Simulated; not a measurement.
Computed results, one entry a study.

### Relaxing glassy CaAl2Si6O16 (175 atoms)

The cell holds 175 atoms: 14 Al, 7 Ca, 112 O and 42 Si. Its edges and angles: a = 13.220 Å, b = 13.220 Å, c = 13.220 Å, α = 90.0°, β = 90.0°, γ = 90.0°. 175 atoms (14 Al, 7 Ca, 112 O, 42 Si) placed at random at 2.61 g/cm^3, melted at 4500 K for 20 ps at fixed volume with the Morse and Coulomb pair potential with partial charges (Pedone, Malavasi, Menziani, Cormack and Segre, J. Phys. Chem. B 110, 11780 (2006)). Quenched from 4500 K to 300 K at 20 K/ps and fixed volume, held 5 ps.; then relaxed.

| Item | Value |
| --- | --- |
| method | Kohn-Sham DFT, revPBE, PAW (set soft_2), plane waves |
| program | unnamed code |
| settings of one run | cutoff 420 eV, 1×1×1 k-mesh, fixed occupations, threads 4, repeats 1×1×1 |
| cost | 3 runs, 7.6 min in all on 4 threads of AMD EPYC 9R14 (Zen 4), shared host (the runs of this entry) |
| notes | One k-point samples the zone, so gaps and level spacings can miss the band edges. The highest filled and lowest empty levels differ by 3.78 eV (at Γ alone); a semilocal functional tends to put such gaps too low. In a disordered cell it changes from sample to sample, and tail or defect levels can set it. Only the Γ point is sampled, in a cell whose shortest periodic width is 13 Å. |
| energy change in the relaxation | -78.34 meV/atom |
| r.m.s. displacement | 0.213 Å |
| largest displacement | 0.656 Å |
| free energy per atom | -634.2421 eV/atom |
| pressure | 1.944 GPa |
| r.m.s. force component | 0.00425 eV/Å |
| spacing of highest filled and lowest empty level | 3.781 eV |
| wall time of the 3 DFT runs | 7.6 min |

Relaxation lowers the energy by 78.3 meV/atom and moves atoms by 0.21 Å r.m.s.; the r.m.s. force component goes from 1.3 to 0.0043 eV/Å, the pressure goes from 8.4 to 1.9 GPa, and the gap from 3.35 to 3.78 eV. By the final cutoffs 0 of 265 bonded pairs parted and 2 joined. First to last step the energy falls by 13.709 eV; the largest move, 0.66 Å, is that of O74.

[Hosts, paths, dates, database ids (printed as entryN), source tags and the programs' standing remarks are cut or masked in the printed files.]
